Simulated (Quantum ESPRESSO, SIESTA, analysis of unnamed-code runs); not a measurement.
# CaF2 (Fm-3m):Y_Ca, a ladder of methods on one cell (SIESTA), part 2 of 3

Question: at which Fermi levels does Y_Ca in CaF2 (Fm-3m) change its charge, and how much of the answer depends on the k-points? The model is a cell of 81 host atoms with 1 Ca taken out and 1 Y put in.

SIESTA 5.4.2; SIESTA numerical-orbital DFT, PBEsol, DZP basis, PseudoDojo 0.4.1 potentials converted to PSML; charged supercells in a uniform background, point-charge correction with alignment at far sites.

So far. Step 2 (Band edges): The gap at this level is 6.52 eV.

## 3. Relaxing each charge state

Level of this step: SIESTA numerical-orbital DFT, PBEsol, DZP basis, PseudoDojo 0.4.1 potentials converted to PSML; relaxation of all atoms of a defect supercell (SIESTA).

Each state starts from the atoms near the defect displaced at random, so that no symmetry of the ideal site is imposed. An odd electron count needs spin polarisation, and the total moment is held fixed to keep the state apart from its neighbours in spin. Charge 0 is shown in full.

Input file defect.fdf:

```
SystemName                      Ca26YF54
SystemLabel                     defect
NumberOfSpecies                 3
NumberOfAtoms                   81
%block ChemicalSpeciesLabel
  1   20 Ca
  2    9 F
  3   39 Y
%endblock ChemicalSpeciesLabel
LatticeConstant                 1.0 Ang
%block LatticeVectors
     0.000474000     8.266131000     8.266131000
     8.266131000     0.000474000     8.266131000
     8.266131000     8.266131000     0.000474000
%endblock LatticeVectors
AtomicCoordinatesFormat         Fractional
%block AtomicCoordinatesAndAtomicSpecies
     0.000000000     0.000000000     0.000000000  1
     0.250000423     0.250000423     0.250000423  2
     0.083332910     0.083332910     0.083332910  2
     0.000000000     0.000000000     0.333333333  1
     0.250000423     0.250000423     0.583333757  2
     0.083332910     0.083332910     0.416666243  2
    -0.004594261     0.001647354     0.666087569  1
     0.250000423     0.250000423     0.916667090  2
     0.083332910     0.083332910     0.749999577  2
     0.000000000     0.333333333     0.000000000  1
     0.250000423     0.583333757     0.250000423  2
     0.083332910     0.416666243     0.083332910  2
     0.000000000     0.333333333     0.333333333  1
     0.245496351     0.587219447     0.584355489  2
     0.083332910     0.416666243     0.416666243  2
     0.000000000     0.333333333     0.666666667  1
     0.249939716     0.580843629     0.921625767  2
     0.083332910     0.416666243     0.749999577  2
     0.004321508     0.663817654     0.001351055  1
     0.250000423     0.916667090     0.250000423  2
     0.083332910     0.749999577     0.083332910  2
     0.000000000     0.666666667     0.333333333  1
     0.254721870     0.917124190     0.581327552  2
     0.083332910     0.749999577     0.416666243  2
     0.003949071     0.663799706     0.668594391  1
     0.250000423     0.916667090     0.916667090  2
     0.081410103     0.754944498     0.749880274  2
     0.333333333     0.000000000     0.000000000  1
     0.583333757     0.250000423     0.250000423  2
     0.416666243     0.083332910     0.083332910  2
     0.328873761     0.004062732     0.333287256  1
     0.583333757     0.250000423     0.583333757  2
     0.416666243     0.083332910     0.416666243  2
     0.332409155    -0.000947711     0.671669885  1
     0.583333757     0.250000423     0.916667090  2
     0.416666243     0.083332910     0.749999577  2
     0.330747179     0.335618349    -0.003358990  1
     0.583333757     0.583333757     0.250000423  2
     0.416666243     0.416666243     0.083332910  2
     0.333333333     0.333333333     0.333333333  1
     0.586275390     0.584698104     0.578281938  2
     0.416666243     0.416666243     0.416666243  2
     0.332472210     0.338477119     0.664193287  1
     0.583333757     0.583333757     0.916667090  2
     0.420182546     0.419153649     0.747086893  2
     0.336077672     0.669916995    -0.002484959  1
     0.583333757     0.916667090     0.250000423  2
     0.416666243     0.749999577     0.083332910  2
     0.333940187     0.670191375     0.334029782  1
     0.583333757     0.916667090     0.583333757  2
     0.413662983     0.748368553     0.421645508  2
     0.333479842     0.661842994     0.667918507  3
     0.583333757     0.916667090     0.916667090  2
     0.412655002     0.752091897     0.748286967  2
     0.666666667     0.000000000     0.000000000  1
     0.916667090     0.250000423     0.250000423  2
     0.749999577     0.083332910     0.083332910  2
     0.666666667     0.000000000     0.333333333  1
     0.916667090     0.250000423     0.583333757  2
     0.749999577     0.083332910     0.416666243  2
     0.666666667     0.000000000     0.666666667  1
     0.916667090     0.250000423     0.916667090  2
     0.749999577     0.083332910     0.749999577  2
     0.666666667     0.333333333     0.000000000  1
     0.916667090     0.583333757     0.250000423  2
     0.749999577     0.416666243     0.083332910  2
     0.666666667     0.333333333     0.333333333  1
     0.916667090     0.583333757     0.583333757  2
     0.749999577     0.416666243     0.416666243  2
     0.669273571     0.335795270     0.666464931  1
     0.916667090     0.583333757     0.916667090  2
     0.749999577     0.416666243     0.749999577  2
     0.666666667     0.666666667     0.000000000  1
     0.916667090     0.916667090     0.250000423  2
     0.749999577     0.749999577     0.083332910  2
     0.664627056     0.669657948     0.329464170  1
     0.916667090     0.916667090     0.583333757  2
     0.749999577     0.749999577     0.416666243  2
     0.669940782     0.662042826     0.666003548  1
     0.916667090     0.916667090     0.916667090  2
     0.749999577     0.749999577     0.749999577  2
%endblock AtomicCoordinatesAndAtomicSpecies
%block kgrid.MonkhorstPack
    1   0   0  0.25
    0   1   0  0.25
    0   0   1  0.25
%endblock kgrid.MonkhorstPack
XC.Functional                   GGA
XC.Authors                      PBEsol
PAO.BasisSize                   DZP
PAO.EnergyShift                 0.005 Ry
Mesh.Cutoff                     300 Ry
Spin                            polarized
%block DM.InitSpin
    17   0.200
    23   0.200
    27   0.200
    51   0.200
    52   0.200
%endblock DM.InitSpin
Spin.Fix                        true
Spin.Total                      1.0
OccupationFunction              FD
ElectronicTemperature           0.01 eV
MaxSCFIterations                150
SCF.MustConverge                true
SCF.Mixer.Method                Pulay
SCF.Mixer.Weight                0.1
SCF.Mixer.History               10
SCF.DM.Tolerance                3.0e-4
SCF.H.Tolerance                 3.0e-3 eV
WriteForces                     true
Charge.Mulliken                 end
SaveRho                         true
SaveElectrostaticPotential      true
Charge.Hirshfeld                end
Charge.Voronoi                  end
MD.TypeOfRun                    Broyden
MD.Steps                        90
MD.MaxForceTol                  0.04 eV/Ang
MD.MaxDispl                     0.15 Ang
WriteCoorStep                   true
AtomCoorFormatOut               Fractional
```

The run is started by

```sh
OMP_NUM_THREADS=1 siesta defect.fdf > defect.out
```

Log:

```text
Version         : 5.4.2

                           ***********************
                           *  WELCOME TO SIESTA  *
                           ***********************

[...]
reinit: Reading from file defect.fdf

reinit: -----------------------------------------------------------------------
reinit: System Name: Ca26YF54
reinit: -----------------------------------------------------------------------
reinit: System Label: defect
reinit: -----------------------------------------------------------------------

[...]
initatom: Reading input for the pseudopotentials and atomic orbitals ----------
Species number:   1 Atomic number:   20 Label: Ca
Species number:   2 Atomic number:    9 Label: F
Species number:   3 Atomic number:   39 Label: Y

[... pseudopotential checks and orbital generation ...]

prinput: Basis input

PAO.BasisType split

%block ChemicalSpeciesLabel
    1   20 Ca                      # Species index, atomic number, species label
    2    9 F                       # Species index, atomic number, species label
    3   39 Y                       # Species index, atomic number, species label
%endblock ChemicalSpeciesLabel

%block PAO.Basis                 # Define Basis set
# WARNING: This information might be incomplete!
Ca                    4                    # Species label, number of l-shells
 n=3   0   1                         # n, l, Nzeta
   3.400
   1.000
 n=4   0   2                         # n, l, Nzeta
   9.113      6.702
   1.000      1.000
 n=3   1   1                         # n, l, Nzeta
   3.897
   1.000
 n=4   1   1                         # n, l, Nzeta
   9.113
   1.000
F                     2                    # Species label, number of l-shells
 n=2   0   2                         # n, l, Nzeta
   3.462      2.100
   1.000      1.000
 n=2   1   2 P   1                   # n, l, Nzeta, Polarization, NzetaPol
   4.300      2.583
   1.000      1.000
Y                     5                    # Species label, number of l-shells
 n=4   0   1                         # n, l, Nzeta
   3.532
   1.000
 n=5   0   2                         # n, l, Nzeta
   8.897      6.542
   1.000      1.000
 n=4   1   1                         # n, l, Nzeta
   4.114
   1.000
 n=5   1   1                         # n, l, Nzeta
   8.897
   1.000
 n=4   2   2                         # n, l, Nzeta
   7.749      5.312
   1.000      1.000
%endblock PAO.Basis

prinput: ----------------------------------------------------------------------

coor:   Atomic-coordinates input format  =     Fractional

[...]
siesta: System type = bulk

initatomlists: Number of atoms, orbitals, and projectors:     81   955  1188

[... echo of the settings ...]

siesta: k-grid: Number of k-points = 1
siesta: k-points from Monkhorst-Pack grid
siesta: k-cutoff (effective) =     5.845 Ang
siesta: k-point supercell and displacements
siesta: k-grid:     1     0     0      0.250
siesta: k-grid:     0     1     0      0.250
siesta: k-grid:     0     0     1      0.250

diag: Algorithm                                     = D&C
diag: Absolute tolerance                            =  0.100E-15
diag: Orthogonalization factor                      =  0.100E-05

superc: Internal auxiliary supercell:     3 x     3 x     3  =      27
superc: Number of atoms, orbitals, and projectors:   2187  25785  32076

                     ====================================
                        Begin Broyden opt. move =      0
                     ====================================

[...]
superc: Internal auxiliary supercell:     3 x     3 x     3  =      27
superc: Number of atoms, orbitals, and projectors:   2187  25785  32076

outcell: Unit cell vectors (Ang):
        0.000474    8.266131    8.266131
        8.266131    0.000474    8.266131
        8.266131    8.266131    0.000474

outcell: Cell vector modules (Ang)   :   11.690075   11.690075   11.690075
outcell: Cell angles (23,13,12) (deg):     59.9962     59.9962     59.9962
outcell: Cell volume (Ang**3)        :   1129.5345
[...]
Initializing Density Matrix...

[...]
DM filled with atomic data (user-defined):

InitMesh: MESH = 100 x 100 x 100 = 1000000
InitMesh: Mesh cutoff (required, used) =   300.000   303.343 Ry

[...]
iscf     Eharris(eV)        E_KS(eV)     FreeEng(eV)     dDmax     Ef_up Ef_dn(eV) dHmax(eV)
   scf:    1   -64564.989741   -64645.126117   -64645.126117  0.563462 -3.381028-11.563607  8.877406
[...]
scf:    2   -64670.498659   -64658.323071   -64658.323071  0.047162 -3.307011-10.991180  7.077693
[...]
scf:    3   -64674.609507   -64675.493486   -64675.504459  0.624131 -4.033685 -9.403408  8.062433
[...]
scf:    4   -64675.754000   -64675.625144   -64675.636189  0.005922 -3.972614 -9.424291  7.819842
[...]
scf:    5   -64674.761652   -64676.938585   -64676.938585  0.590860 -3.031019 -9.450177  4.009201
[...]
scf:    6   -64674.972464   -64676.121612   -64676.121612  0.036894 -2.202595 -8.825090  7.987237
[...]
scf:    7   -64677.189692   -64676.721973   -64676.721973  0.018213 -2.665129 -9.159089  5.765939
[...]
scf:    8   -64677.470593   -64677.136128   -64677.136133  0.016072 -3.037140 -9.421861  3.757552
[...]
scf:    9   -64677.171504   -64677.154018   -64677.154030  0.002301 -3.048718 -9.414053  3.650708
[...]
scf:    3   -64678.238668   -64678.238594   -64678.238594  0.000443 -2.852517 -9.507939  0.002287
[...]
scf:    4   -64678.238597   -64678.238596   -64678.238596  0.000060 -2.852143 -9.507539  0.001119
     spin moment: {S} , |S| = {        0.0        0.0    1.00000 }     1.00000

SCF Convergence by DM+H criterion
[...]
SCF cycle converged after 4 iterations

[...]
siesta: E_KS(eV) =           -64678.2386

siesta: Atomic forces (eV/Ang):
     1   -0.009960    0.000514    0.005911
     2   -0.003067    0.006216    0.000816
     3   -0.001367    0.003550    0.010098
     4   -0.000001    0.013120    0.005775
     5   -0.000707    0.001940   -0.002960
     6   -0.004408    0.011128    0.004854
     7   -0.005573    0.005898    0.001405
     8    0.000309    0.007701   -0.012057
     9   -0.009229    0.001486    0.004809
    10    0.002593   -0.000113    0.018668
[...]
77   -0.003046    0.007085    0.003543
    78    0.004175    0.004076   -0.004733
    79    0.010887   -0.001421   -0.003241
    80   -0.011095    0.003797    0.000606
    81    0.003984   -0.001545    0.003885
   Tot    0.041519   -0.004646    0.000614
   Max    0.034830
   Res    0.007982    sqrt( Sum f_i^2 / 3N )
   Max    0.034830    constrained

Stress tensor Voigt[x,y,z,yz,xz,xy] (kbar):       -3.43       -3.53       -3.50       -0.37       -0.34       -0.34
[...]
outcoor: Relaxed atomic coordinates (fractional):
    0.00013153   -0.00008691   -0.00004793   1       1  Ca
    0.24979713    0.25060216    0.24997182   2       2  F
    0.08447697    0.08317852    0.08288660   2       3  F
   -0.00008485   -0.00000974    0.33364230   1       4  Ca
    0.25002612    0.25052612    0.58319858   2       5  F
    0.08451258    0.08239611    0.41837832   2       6  F
   -0.00217922    0.00237604    0.66668068   1       7  Ca
    0.25238974    0.25216126    0.91434312   2       8  F
    0.08489631    0.08226249    0.74808198   2       9  F
    0.00031847    0.33375286   -0.00034757   1      10  Ca
    0.24993143    0.58348858    0.25026599   2      11  F
    0.08511193    0.41842255    0.08181701   2      12  F
    0.00017956    0.33385553    0.33318681   1      13  Ca
    0.25293050    0.58734914    0.58755963   2      14  F
    0.08346423    0.41676545    0.41648569   2      15  F
    0.00047703    0.33375012    0.66605342   1      16  Ca
[...]
-0.00173808    0.66689395    0.00203732   1      19  Ca
[...]
0.00010960    0.66621255    0.33366979   1      22  Ca
[...]
-0.00195729    0.66700781    0.66667181   1      25  Ca
[...]
0.33394239    0.00038775   -0.00037682   1      28  Ca
[...]
0.33351880    0.66711017    0.66643377   3      52  Y
[...]
0.66631513    0.33379557    0.33345757   1      67  Ca
[...]
0.66886807    0.33179264    0.66616609   1      70  Ca
[...]
0.66675202    0.66732543   -0.00031595   1      73  Ca
[...]
0.74999991    0.75030797    0.08307952   2      75  F
    0.66847219    0.66687959    0.33116141   1      76  Ca
    0.91773744    0.91523551    0.58555073   2      77  F
    0.74865121    0.74817070    0.41806847   2      78  F
    0.66887662    0.66655992    0.66648172   1      79  Ca
    0.91773664    0.91540698    0.91518721   2      80  F
    0.74994299    0.75008069    0.75002752   2      81  F

[...]
siesta: Final energy (eV):
siesta:  Band Struct. =  -13813.968616
siesta:       Kinetic =   33504.579780
siesta:       Hartree =   16589.817417
[...]
siesta:         Exch. =  -12477.038308
siesta:         Corr. =    -915.045645
[...]
siesta:   Exch.-corr. =  -13392.083954
siesta:  Ion-electron =  -66292.463436
siesta:       Ion-ion =  -35088.088403
[...]
siesta:         Total =  -64678.238596
siesta:      Fermi_up =      -2.852143
siesta:      Fermi_dn =      -9.507539

siesta: Stress tensor (static) (eV/Ang**3):
siesta:    -0.002143   -0.000213   -0.000213
siesta:    -0.000213   -0.002206   -0.000229
siesta:    -0.000213   -0.000229   -0.002186

siesta: Cell volume =       1129.534472 Ang**3

siesta: Pressure (static):
siesta:                Solid            Molecule  Units
siesta:           0.00002372          0.00002349  Ry/Bohr**3
siesta:           0.00217812          0.00215682  eV/Ang**3
siesta:           3.48972499          3.45561129  kBar

[...]
mulliken: Qtot =      325.000

[...]
mulliken: Qtot =      324.000

Mulliken Atomic Populations:
Atom #   charge [q] valence [e]      Sz [e]  Species
     1     1.253802    8.746198    0.037084  Ca
     2    -0.647683    7.647683   -0.000787  F
     3    -0.641056    7.641056   -0.000781  F
     4     1.254249    8.745751    0.036960  Ca
     5    -0.647734    7.647734   -0.000754  F
     6    -0.639515    7.639515   -0.000890  F
     7     1.274192    8.725808    0.040758  Ca
     8    -0.638890    7.638890   -0.000873  F
     9    -0.638858    7.638858   -0.000876  F
    10     1.253475    8.746525    0.037429  Ca
    11    -0.647402    7.647402   -0.000748  F
    12    -0.639454    7.639454   -0.000885  F
    13     1.259486    8.740514    0.037671  Ca
    14    -0.562944    7.562944   -0.001202  F
    15    -0.645373    7.645373   -0.000756  F
    16     1.260309    8.739691    0.037120  Ca
[...]
19     1.274688    8.725312    0.040175  Ca
[...]
22     1.260395    8.739605    0.037056  Ca
[...]
25     1.274678    8.725322    0.039797  Ca
[...]
28     1.259927    8.740073    0.037307  Ca
[...]
52     1.130384    9.869616    0.044254  Y
[...]
67     1.254879    8.745121    0.036917  Ca
[...]
70     1.274630    8.725370    0.040607  Ca
[...]
73     1.260087    8.739913    0.037338  Ca
[...]
75    -0.647787    7.647787   -0.000790  F
    76     1.275299    8.724701    0.040003  Ca
    77    -0.639061    7.639061   -0.000880  F
    78    -0.639110    7.639110   -0.000878  F
    79     1.274662    8.725338    0.039797  Ca
    80    -0.639117    7.639117   -0.000889  F
    81    -0.647458    7.647458   -0.000752  F
 Total     0.000000                1.000000

[...]
Job completed
```

Hardware: 1 MPI rank of Arm Neoverse V1, shared host.

The steps and moves of this run count from the displaced start.

Relaxation path:

| step | energy less that of the first step (eV) | largest force (eV/Å) |
| --- | --- | --- |
| 0 | 0.0000 | 0.8800 |
| 1 | -0.2025 | 0.7684 |
| 2 | -0.5136 | 0.4863 |
| 3 | -0.5991 | 0.3570 |
| 4 | -0.6362 | 0.1908 |
| 5 | -0.6428 | 0.1914 |
| 6 | -0.6578 | 0.0636 |
| 7 | -0.6602 | 0.0562 |
| 8 | -0.6617 | 0.0413 |

The atoms that moved most (Å):

| atom | dx | dy | dz | length |
| --- | --- | --- | --- | --- |
| F17 | -0.081 | -0.097 | 0.081 | 0.150 |
| F41 | 0.090 | -0.044 | -0.086 | 0.132 |
| F27 | -0.095 | 0.079 | 0.040 | 0.130 |
| F23 | -0.043 | 0.037 | -0.096 | 0.111 |
| F14 | 0.027 | 0.088 | 0.062 | 0.111 |
| F45 | 0.062 | -0.067 | 0.018 | 0.094 |
| F54 | -0.063 | -0.011 | -0.044 | 0.077 |
| Ca25 | 0.010 | -0.065 | -0.022 | 0.069 |

Neighbours of Y52 at the end:

| atom | distance (Å) |
| --- | --- |
| F54 | 2.280 |
| F51 | 2.281 |
| F45 | 2.281 |
| F27 | 2.283 |
| F14 | 2.283 |
| F23 | 2.285 |
| F41 | 2.285 |
| F17 | 2.286 |

Energies on the run's own zero. States near gap, by row:

| spin | k | band | energy (eV) | filled by count |
| --- | --- | --- | --- | --- |
| up | 0 | 321 | -9.841 | 1 |
| up | 0 | 322 | -9.797 | 1 |
| up | 0 | 323 | -9.796 | 1 |
| up | 0 | 324 | -9.793 | 1 |
| up | 0 | 325 | -3.107 | 1 |
| up | 0 | 326 | -2.548 | 0 |
| up | 0 | 327 | -2.544 | 0 |
| up | 0 | 328 | -1.818 | 0 |
| up | 0 | 329 | -1.151 | 0 |
| down | 0 | 320 | -9.838 | 1 |
| down | 0 | 321 | -9.838 | 1 |
| down | 0 | 322 | -9.794 | 1 |
| down | 0 | 323 | -9.793 | 1 |
| down | 0 | 324 | -9.789 | 1 |
| down | 0 | 325 | -3.038 | 0 |
| down | 0 | 326 | -2.514 | 0 |
| down | 0 | 327 | -2.51 | 0 |
| down | 0 | 328 | -1.752 | 0 |

Electrostatic potential energy in the ac plane at fractional y = 0.667, through the centre, with atoms of Ca and Y within 0.45 Å of it. With pseudopotentials it is smooth inside the atoms' cores, unlike the true potential.

Ten even steps from '0' (-133 eV) to '9' (-3 eV), each cell a mean:
```
127999999841269999998412799999984
778999999987789999999877899999998
999999999999999999999999999999999
999999999999999999999999999999999
999999999999999999999999999999999
999999998889999999998899999999988
689999997535799999986468999999864
048999998400279999985003899999840
127999999730158999998411689999974
778999999986678999999877899999998
999999999999999999999999999999999
999999999999999999999999999999999
999999999999999999999999999999999
999999999889999999998899999999988
689999998656899999986568999999864
048999998500489999985003899999850
126999999831269999998411699999984
778999999987789999999876899999998
999999999999999999999999999999999
999999999999999999999999999999999
999999999999999999999999999999999
999999999889999999998999999999988
689999998645899999986468999999864
048999998500389999985004899999850
```
Columns run along a (11.7 Å; values clipped at the 3rd and 97th percentile), rows up along c (11.7 Å). Atoms in or near the plane, at fractional coordinates: Ca at (0.00, 0.00), Ca at (0.00, 0.33), Ca at (0.00, 0.67), Ca at (0.33, 0.00), Ca at (0.33, 0.33), Y at (0.33, 0.67), Ca at (0.67, 0.00), Ca at (0.67, 0.33), Ca at (0.67, 0.67).

(Continued in part 3 of 3.)

[Logs are printed without paths, hosts, clocks, repeated set-up lines and the standing remarks that a program may print on its own settings, such as how far it seeks lower states.]

[Hosts, paths, dates, database ids (printed as entryN), source tags and the programs' standing remarks are cut or masked in the printed files.]

[For some hosts the program warned that the k-mesh of the response run may be too coarse for force constants and the static dielectric constant; such warnings are not shown here.]

[Charge tables in the logs are Mulliken or Hirshfeld populations, whose sizes and signs can differ; where basis functions stand at a vacancy, SIESTA counts their charge against the missing atom's valence.]

[In relaxation paths of CP2K, step 0 can be the structure after the first move, since the trajectory file begins there, and the last row can be the final structure solved once more.]

[This study's Quantum ESPRESSO runs used version 7.5.]
